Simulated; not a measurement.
# InP: band edges against volume, part 2 of 3

How do the gap and the masses of InP follow its volume? The cell was relaxed beforehand at this level; its volume lies 2.3 % over that of the starting entry.

DFT r2SCAN, spin-orbit coupling, plane waves, PAW; PAW set soft_1.

So far, gap on the ground-state mesh (eV): step 2 (tight relaxation) 1.00; step 4 (band edges, V/V0 = 1) 1.00; step 6 (band edges, V/V0 = 0.98) 1.12; step 8 (band edges, V/V0 = 1.02) 0.885; step 10 (band edges, V/V0 = 0.96) 1.24.

The database entry behind the starting cell differs from later determinations by our own check (0.1 to 0.3 % short, probably kX units), so it need not match the best structure at ambient conditions.

## Step 11: Cell, V/V0 = 1.04

The cell differs from the one that the last finished run ended in (a 4.119 → 4.231 Å, b 4.119 → 4.231 Å, c 4.119 → 4.231 Å).

input.yaml reads:

```yaml
crystal:
  lattice:
    - [0.0, 2.9915680687, 2.9915680687]
    - [2.9915680687, 0.0, 2.9915680687]
    - [2.9915680687, 2.9915680687, 0.0]
  atoms:
    - { symbol: In, position: [0.0, 0.0, 0.0] }
    - { symbol: P, position: [0.75, 0.75, 0.75] }
kpoints:
  mp_grid: { grid: [6, 6, 6] }
hamiltonian:
  xc: r2scan
  pseudopotentials: { kind: paw_fr, paw: { folder: soft_1 } }
scf:
  occupations: { method: gaussian, width: 0.02 }
output:
  forces: true
  stress: true
  eigenvalues: true
magnetization:
  noncollinear: true
  spin_orbit: true
```

The run is started by

```bash
$ dft run input.yaml --threads 4 --pin off --max-ram 9216MiB --backend cpu --events-out ev --progress --plain --runs-dir out
```

Numbers of over 12 decimals in the logs are rounded to 6 here.

The program printed:

```text
[...]
Crystal: 2 atoms, lattice volume = 53.546 Å³
Basis set: ecut = 500 eV, 1363 PW (Γ), exchange–correlation on 128×128×128 points (64 copies of the dense FFT grid, shifted against one another)
Bands: 26, of which v1, the nominal top of the filled ones, is band 18 counted from 1 (17 counted from 0)
[...]
k-point 0: bands = [... 14 lower, 6.1209, 6.1209, 6.1209, 6.1209, 6.8926, 6.8926, 10.2070, 10.2070, ... 4 higher]
  k-point 1: bands = [... 14 lower, 5.7672, 5.7672, 5.8390, 5.8506, 8.0274, 8.0274, 10.6736, 10.6736, ... 4 higher]
  k-point 2: bands = [... 14 lower, 5.3078, 5.3078, 5.3998, 5.4099, 7.9339, 7.9339, 11.1601, 11.1601, ... 4 higher]
  k-point 15: bands = [... 14 lower, 3.3570, 3.4237, 3.4799, 3.5287, 9.6296, 9.6874, 9.9091, 9.9221, ... 4 higher]
[key lines of the parts left out:]
SCF converged after 7 iterations
Magnetization: |M| = 0.0000 μB,  M = (+0.0000, +0.0000, +0.0000) μB
Free energy (F): -6361.908919 eV
Fermi energy:    6.506975 eV
P = ⅓ Tr σ = -2.4592 GPa (-24.592 kbar)
```

It took 5.5 s on 4 threads of Intel Xeon at 2.70GHz, shared host; peak memory 0.63 GiB.

The pressure is -2.46 GPa.

The run ends at a pressure of -2.46 GPa.

## Step 12: Band edges, V/V0 = 1.04

input.yaml, the sections that differ from step 11:

```yaml
scf:
  occupations: { method: gaussian, width: 0.01 }
  n_extra_bands: 16
output:
  eigenvalues: true
  eigenstates:
    kpoints:
      - [0.0, 0.0, 0.0]
      - [0.0, 0.003808983, 0.003808983]
      - [0.003808983, 0.0, 0.003808983]
      - [0.003808983, 0.003808983, 0.0]
      - [0.002693358, 0.002693358, 0.005386715]
      - [-0.002693358, 0.002693358, 0.0]
      - [0.002693358, 0.005386715, 0.002693358]
      - [-0.002693358, 0.0, 0.002693358]
      [... 98 more points cut here ...]
checkpoint:
  read: start.run
  write: ck
  compress: false
  write_wavefunctions: false
  write_every: 100000
# crystal, kpoints, hamiltonian, magnetization: as in step 11
```

The program printed:

```text
[...]
Crystal: 2 atoms, lattice volume = 53.546 Å³
Basis set: ecut = 500 eV, 1363 PW (Γ), exchange–correlation on 128×128×128 points (64 copies of the dense FFT grid, shifted against one another)
Bands: 34, of which v1, the nominal top of the filled ones, is band 18 counted from 1 (17 counted from 0)
Symmetry: 24 space group operations + 24 with time reversal
[...]
k-point 0: bands = [... 14 lower, 6.1210, 6.1210, 6.1210, 6.1210, 6.8927, 6.8927, 10.2070, 10.2070, ... 12 higher]
  k-point 1: bands = [... 14 lower, 5.7672, 5.7672, 5.8390, 5.8506, 8.0274, 8.0274, 10.6736, 10.6736, ... 12 higher]
  k-point 2: bands = [... 14 lower, 5.3078, 5.3078, 5.3998, 5.4099, 7.9339, 7.9339, 11.1601, 11.1601, ... 12 higher]
  k-point 15: bands = [... 14 lower, 3.3570, 3.4237, 3.4799, 3.5287, 9.6296, 9.6874, 9.9091, 9.9221, ... 12 higher]
[key lines of the parts left out:]
SCF converged after 2 iterations
Magnetization: |M| = 0.0000 μB,  M = (+0.0000, +0.0000, +0.0000) μB
Free energy (F): -6361.908919 eV
Fermi energy:    6.506850 eV
```

Run time: 16 s. Hardware: 4 threads; peak memory 0.67 GiB.

Principal masses from central differences at 0.008 and 0.03 1/Å; none where several bands meet, where no mass tensor could be fitted or where the gap at the point is too small for a parabola. Band extrema:

```csv
band,point,k1,k2,k3,valleys in the zone,degeneracy,E - E_VBM (eV),direct gap there (eV),m1 (m_e),m2 (m_e),m3 (m_e),DOS mass of one valley (m_e),conductivity mass (m_e),non-parabolicity (1/eV)
conduction,Γ,0,0,0,1,2,0.7717,0.7717,0.0589,0.0589,0.0589,0.0589,0.0589,1.3
valence,Γ,0,0,0,1,4,0,0.7717,-,-,-,-,-,-
```

The gap is 0.772 eV, -229 meV against the first member of the series.

## Step 13: Cell, V/V0 = 0.94

The cell differs from the one that the last finished run ended in (a 4.231 → 4.091 Å, b 4.231 → 4.091 Å, c 4.231 → 4.091 Å).

input.yaml, the sections that differ from step 12:

```yaml
crystal:
  lattice:
    - [0.0, 2.8924357928, 2.8924357928]
    - [2.8924357928, 0.0, 2.8924357928]
    - [2.8924357928, 2.8924357928, 0.0]
  atoms:
    - { symbol: In, position: [0.0, 0.0, 0.0] }
    - { symbol: P, position: [0.75, 0.75, 0.75] }
scf:
  occupations: { method: gaussian, width: 0.02 }
output:
  forces: true
  stress: true
  eigenvalues: true
# kpoints, hamiltonian, magnetization: as in step 12
# checkpoint: removed
```

The program printed:

```text
[...]
Crystal: 2 atoms, lattice volume = 48.397 Å³
Basis set: ecut = 500 eV, 1243 PW (Γ), exchange–correlation on 120×120×120 points (64 copies of the dense FFT grid, shifted against one another)
Bands: 26, of which v1, the nominal top of the filled ones, is band 18 counted from 1 (17 counted from 0)
[...]
k-point 0: bands = [... 14 lower, 7.3997, 7.3997, 7.3997, 7.3997, 8.7595, 8.7595, 11.4761, 11.4761, ... 4 higher]
  k-point 1: bands = [... 14 lower, 6.9918, 6.9918, 7.0658, 7.0806, 9.7091, 9.7091, 12.0455, 12.0455, ... 4 higher]
  k-point 2: bands = [... 14 lower, 6.4594, 6.4594, 6.5570, 6.5699, 9.4981, 9.4981, 12.4896, 12.4896, ... 4 higher]
  k-point 15: bands = [... 14 lower, 4.2005, 4.2900, 4.3444, 4.3788, 10.8832, 10.9418, 11.4014, 11.4094, ... 4 higher]
[key lines of the parts left out:]
SCF converged after 7 iterations
Magnetization: |M| = 0.0000 μB,  M = (+0.0000, +0.0000, +0.0000) μB
Free energy (F): -6361.880741 eV
Fermi energy:    8.079664 eV
P = ⅓ Tr σ = 4.8880 GPa (48.880 kbar)
```

Wall time 3.9 s (4 threads); peak memory 0.59 GiB; 12 s of CPU time.

The pressure is 4.89 GPa.

The run ends at a pressure of 4.89 GPa.

## Step 14: Band edges, V/V0 = 0.94

input.yaml, the sections that differ from step 13:

```yaml
scf:
  occupations: { method: gaussian, width: 0.01 }
  n_extra_bands: 16
output:
  eigenvalues: true
  eigenstates:
    kpoints:
      - [0.0, 0.0, 0.0]
      - [0.0, 0.003682764, 0.003682764]
      - [0.003682764, 0.0, 0.003682764]
      - [0.003682764, 0.003682764, 0.0]
      - [0.002604107, 0.002604107, 0.005208214]
      - [-0.002604107, 0.002604107, 0.0]
      - [0.002604107, 0.005208214, 0.002604107]
      - [-0.002604107, 0.0, 0.002604107]
      [... 98 more points cut here ...]
checkpoint:
  read: start.run
  write: ck
  compress: false
  write_wavefunctions: false
  write_every: 100000
# crystal, kpoints, hamiltonian, magnetization: as in step 13
```

The program printed:

```text
[...]
Crystal: 2 atoms, lattice volume = 48.397 Å³
Basis set: ecut = 500 eV, 1243 PW (Γ), exchange–correlation on 120×120×120 points (64 copies of the dense FFT grid, shifted against one another)
Bands: 34, of which v1, the nominal top of the filled ones, is band 18 counted from 1 (17 counted from 0)
Symmetry: 24 space group operations + 24 with time reversal
[...]
k-point 0: bands = [... 14 lower, 7.3997, 7.3997, 7.3997, 7.3997, 8.7595, 8.7595, 11.4761, 11.4761, ... 12 higher]
  k-point 1: bands = [... 14 lower, 6.9918, 6.9918, 7.0658, 7.0806, 9.7091, 9.7091, 12.0455, 12.0455, ... 12 higher]
  k-point 2: bands = [... 14 lower, 6.4595, 6.4595, 6.5570, 6.5699, 9.4981, 9.4981, 12.4896, 12.4896, ... 12 higher]
  k-point 15: bands = [... 14 lower, 4.2005, 4.2901, 4.3444, 4.3788, 10.8832, 10.9418, 11.4014, 11.4094, ... 12 higher]
[key lines of the parts left out:]
SCF converged after 2 iterations
Magnetization: |M| = 0.0000 μB,  M = (+0.0000, +0.0000, +0.0000) μB
Free energy (F): -6361.880741 eV
Fermi energy:    8.079604 eV
```

Run time: 16 s. Hardware: 4 threads; peak memory 0.62 GiB; 59 s of CPU time.

Principal masses from central differences at 0.008 and 0.03 1/Å; none where several bands meet, where no mass tensor could be fitted or where the gap at the point is too small for a parabola. Band extrema:

```csv
band,point,k1,k2,k3,valleys in the zone,degeneracy,E - E_VBM (eV),direct gap there (eV),m1 (m_e),m2 (m_e),m3 (m_e),DOS mass of one valley (m_e),conductivity mass (m_e),non-parabolicity (1/eV)
conduction,Γ,0,0,0,1,2,1.36,1.36,0.0947,0.0947,0.0947,0.0947,0.0947,0.86
valence,Γ,0,0,0,1,4,0,1.36,-,-,-,-,-,-
```

The gap is 1.360 eV, +359 meV against the first member of the series.

## Step 15: Cell, V/V0 = 1.06

The cell differs from the one that the last finished run ended in (a 4.091 → 4.258 Å, b 4.091 → 4.258 Å, c 4.091 → 4.258 Å).

input.yaml, the sections that differ from step 14:

```yaml
crystal:
  lattice:
    - [0.0, 3.0106231562, 3.0106231562]
    - [3.0106231562, 0.0, 3.0106231562]
    - [3.0106231562, 3.0106231562, 0.0]
  atoms:
    - { symbol: In, position: [0.0, 0.0, 0.0] }
    - { symbol: P, position: [0.75, 0.75, 0.75] }
scf:
  occupations: { method: gaussian, width: 0.02 }
output:
  forces: true
  stress: true
  eigenvalues: true
# kpoints, hamiltonian, magnetization: as in step 14
# checkpoint: removed
```

The program printed:

```text
[...]
Crystal: 2 atoms, lattice volume = 54.576 Å³
Basis set: ecut = 500 eV, 1411 PW (Γ), exchange–correlation on 128×128×128 points (64 copies of the dense FFT grid, shifted against one another)
Bands: 26, of which v1, the nominal top of the filled ones, is band 18 counted from 1 (17 counted from 0)
[...]
k-point 0: bands = [... 14 lower, 5.8964, 5.8964, 5.8964, 5.8964, 6.5569, 6.5569, 9.9792, 9.9792, ... 4 higher]
  k-point 1: bands = [... 14 lower, 5.5518, 5.5518, 5.6233, 5.6343, 7.7259, 7.7259, 10.4267, 10.4267, ... 4 higher]
  k-point 2: bands = [... 14 lower, 5.1050, 5.1050, 5.1960, 5.2057, 7.6540, 7.6541, 10.9212, 10.9213, ... 4 higher]
  k-point 15: bands = [... 14 lower, 3.2074, 3.2708, 3.3275, 3.3780, 9.4062, 9.4638, 9.6369, 9.6509, ... 4 higher]
[key lines of the parts left out:]
SCF converged after 7 iterations
Magnetization: |M| = 0.0000 μB,  M = (+0.0000, +0.0000, +0.0000) μB
Free energy (F): -6361.889702 eV
Fermi energy:    6.226886 eV
P = ⅓ Tr σ = -3.4980 GPa (-34.980 kbar)
```

The job ended after 4.5 s (4 threads; peak memory 0.63 GiB; 14 s of CPU time).

The pressure is -3.50 GPa.

The run ends at a pressure of -3.50 GPa.

## Step 16: Band edges, V/V0 = 1.06

input.yaml, the sections that differ from step 15:

```yaml
scf:
  occupations: { method: gaussian, width: 0.01 }
  n_extra_bands: 16
output:
  eigenvalues: true
  eigenstates:
    kpoints:
      - [0.0, 0.0, 0.0]
      - [0.0, 0.003833244, 0.003833244]
      - [0.003833244, 0.0, 0.003833244]
      - [0.003833244, 0.003833244, 0.0]
      - [0.002710513, 0.002710513, 0.005421026]
      - [-0.002710513, 0.002710513, 0.0]
      - [0.002710513, 0.005421026, 0.002710513]
      - [-0.002710513, 0.0, 0.002710513]
      [... 98 more points cut here ...]
checkpoint:
  read: start.run
  write: ck
  compress: false
  write_wavefunctions: false
  write_every: 100000
# crystal, kpoints, hamiltonian, magnetization: as in step 15
```

The program printed:

```text
[...]
Crystal: 2 atoms, lattice volume = 54.576 Å³
Basis set: ecut = 500 eV, 1411 PW (Γ), exchange–correlation on 128×128×128 points (64 copies of the dense FFT grid, shifted against one another)
Bands: 34, of which v1, the nominal top of the filled ones, is band 18 counted from 1 (17 counted from 0)
Symmetry: 24 space group operations + 24 with time reversal
[...]
k-point 0: bands = [... 14 lower, 5.8965, 5.8965, 5.8965, 5.8965, 6.5570, 6.5570, 9.9792, 9.9792, ... 12 higher]
  k-point 1: bands = [... 14 lower, 5.5519, 5.5519, 5.6233, 5.6343, 7.7260, 7.7260, 10.4267, 10.4267, ... 12 higher]
  k-point 2: bands = [... 14 lower, 5.1051, 5.1051, 5.1961, 5.2057, 7.6541, 7.6541, 10.9213, 10.9213, ... 12 higher]
  k-point 15: bands = [... 14 lower, 3.2075, 3.2708, 3.3275, 3.3780, 9.4062, 9.4638, 9.6369, 9.6509, ... 12 higher]
[key lines of the parts left out:]
SCF converged after 2 iterations
Magnetization: |M| = 0.0000 μB,  M = (+0.0000, +0.0000, +0.0000) μB
Free energy (F): -6361.889702 eV
Fermi energy:    6.226753 eV
```

Run time: 17 s. Hardware: 4 threads; peak memory 0.67 GiB; 62 s of CPU time.

Principal masses from central differences at 0.008 and 0.03 1/Å; none where several bands meet, where no mass tensor could be fitted or where the gap at the point is too small for a parabola. Band extrema:

```csv
band,point,k1,k2,k3,valleys in the zone,degeneracy,E - E_VBM (eV),direct gap there (eV),m1 (m_e),m2 (m_e),m3 (m_e),DOS mass of one valley (m_e),conductivity mass (m_e),non-parabolicity (1/eV)
conduction,Γ,0,0,0,1,2,0.6605,0.6605,0.0516,0.0516,0.0516,0.0516,0.0516,1.5
valence,Γ,0,0,0,1,4,0,0.6605,-,-,-,-,-,-
```

The gap is 0.660 eV, -340 meV against the first member of the series.

## Step 17: Cell, V/V0 = 0.91

The cell differs from the one that the last finished run ended in (a 4.258 → 4.047 Å, b 4.258 → 4.047 Å, c 4.258 → 4.047 Å).

input.yaml, the sections that differ from step 16:

```yaml
crystal:
  lattice:
    - [0.0, 2.861331922, 2.861331922]
    - [2.861331922, 0.0, 2.861331922]
    - [2.861331922, 2.861331922, 0.0]
  atoms:
    - { symbol: In, position: [0.0, 0.0, 0.0] }
    - { symbol: P, position: [0.75, 0.75, 0.75] }
scf:
  occupations: { method: gaussian, width: 0.02 }
output:
  forces: true
  stress: true
  eigenvalues: true
# kpoints, hamiltonian, magnetization: as in step 16
# checkpoint: removed
```

The program printed:

```text
[...]
Crystal: 2 atoms, lattice volume = 46.853 Å³
Basis set: ecut = 500 eV, 1243 PW (Γ), exchange–correlation on 120×120×120 points (64 copies of the dense FFT grid, shifted against one another)
Bands: 26, of which v1, the nominal top of the filled ones, is band 18 counted from 1 (17 counted from 0)
[...]
k-point 1: bands = [... 14 lower, 7.4158, 7.4158, 7.4904, 7.5064, 10.2757, 10.2757, 12.5078, 12.5078, ... 4 higher]
  k-point 2: bands = [... 14 lower, 6.8575, 6.8575, 6.9570, 6.9709, 10.0285, 10.0285, 12.9395, 12.9395, ... 4 higher]
  k-point 15: bands = [... 14 lower, 4.4897, 4.5890, 4.6429, 4.6705, 11.3111, 11.3703, 11.8980, 11.9042, ... 4 higher]
[key lines of the parts left out:]
SCF converged after 7 iterations
Magnetization: |M| = 0.0000 μB,  M = (+0.0000, +0.0000, +0.0000) μB
Free energy (F): -6361.818982 eV
Fermi energy:    8.615779 eV
P = ⅓ Tr σ = 8.0087 GPa (80.087 kbar)
```

Wall time 3.8 s (4 threads); peak memory 0.59 GiB; 12 s of CPU time.

The pressure is 8.01 GPa.

The run ends at a pressure of 8.01 GPa.

## Step 18: Band edges, V/V0 = 0.91

input.yaml, the sections that differ from step 17:

```yaml
scf:
  occupations: { method: gaussian, width: 0.01 }
  n_extra_bands: 16
output:
  eigenvalues: true
  eigenstates:
    kpoints:
      - [0.0, 0.0, 0.0]
      - [0.0, 0.003643161, 0.003643161]
      - [0.003643161, 0.0, 0.003643161]
      - [0.003643161, 0.003643161, 0.0]
      - [0.002576104, 0.002576104, 0.005152208]
      - [-0.002576104, 0.002576104, 0.0]
      - [0.002576104, 0.005152208, 0.002576104]
      - [-0.002576104, 0.0, 0.002576104]
      [... 151 more points cut here ...]
checkpoint:
  read: start.run
  write: ck
  compress: false
  write_wavefunctions: false
  write_every: 100000
# crystal, kpoints, hamiltonian, magnetization: as in step 17
```

The program printed:

```text
[...]
Crystal: 2 atoms, lattice volume = 46.853 Å³
Basis set: ecut = 500 eV, 1243 PW (Γ), exchange–correlation on 120×120×120 points (64 copies of the dense FFT grid, shifted against one another)
Bands: 34, of which v1, the nominal top of the filled ones, is band 18 counted from 1 (17 counted from 0)
Symmetry: 24 space group operations + 24 with time reversal
[...]
k-point 0: bands = [... 14 lower, 7.8431, 7.8431, 7.8431, 7.8431, 9.3883, 9.3883, 11.9055, 11.9055, ... 12 higher]
  k-point 1: bands = [... 14 lower, 7.4158, 7.4158, 7.4904, 7.5064, 10.2757, 10.2757, 12.5078, 12.5078, ... 12 higher]
  k-point 2: bands = [... 14 lower, 6.8575, 6.8575, 6.9571, 6.9709, 10.0285, 10.0285, 12.9395, 12.9395, ... 12 higher]
  k-point 15: bands = [... 14 lower, 4.4897, 4.5890, 4.6429, 4.6705, 11.3111, 11.3703, 11.8980, 11.9042, ... 12 higher]
[key lines of the parts left out:]
SCF converged after 2 iterations
Magnetization: |M| = 0.0000 μB,  M = (+0.0000, +0.0000, +0.0000) μB
Free energy (F): -6361.818982 eV
Fermi energy:    8.615731 eV
```

Elapsed: 24 s, on 4 threads; peak memory 0.7 GiB; 94 s of CPU time.

Principal masses from central differences at 0.008 and 0.03 1/Å; none where several bands meet, where no mass tensor could be fitted or where the gap at the point is too small for a parabola. Band extrema:

```csv
band,point,k1,k2,k3,valleys in the zone,degeneracy,E - E_VBM (eV),direct gap there (eV),m1 (m_e),m2 (m_e),m3 (m_e),DOS mass of one valley (m_e),conductivity mass (m_e),non-parabolicity (1/eV)
conduction,Γ,0,0,0,1,2,1.545,1.545,0.105,0.105,0.105,0.105,0.105,0.8
valence,Γ,0,0,0,1,4,0,1.545,-,-,-,-,-,-
conduction,X,0,-0.5,-0.5,3,2,1.845,4.503,0.25,0.25,1.91,0.492,0.351,-
```

The gap is 1.545 eV, +544 meV against the first member of the series.

(Continued in part 3 of 3.)

[Launcher and loader lines and one remark on files are left out of these logs.]

[Logs are printed without paths, hosts, clocks, repeated set-up lines and the standing remarks that a program may print on its own settings, such as how far it seeks lower states.]

[Hosts, paths, dates, database ids (printed as entryN), source tags and the programs' standing remarks are cut or masked in the printed files.]
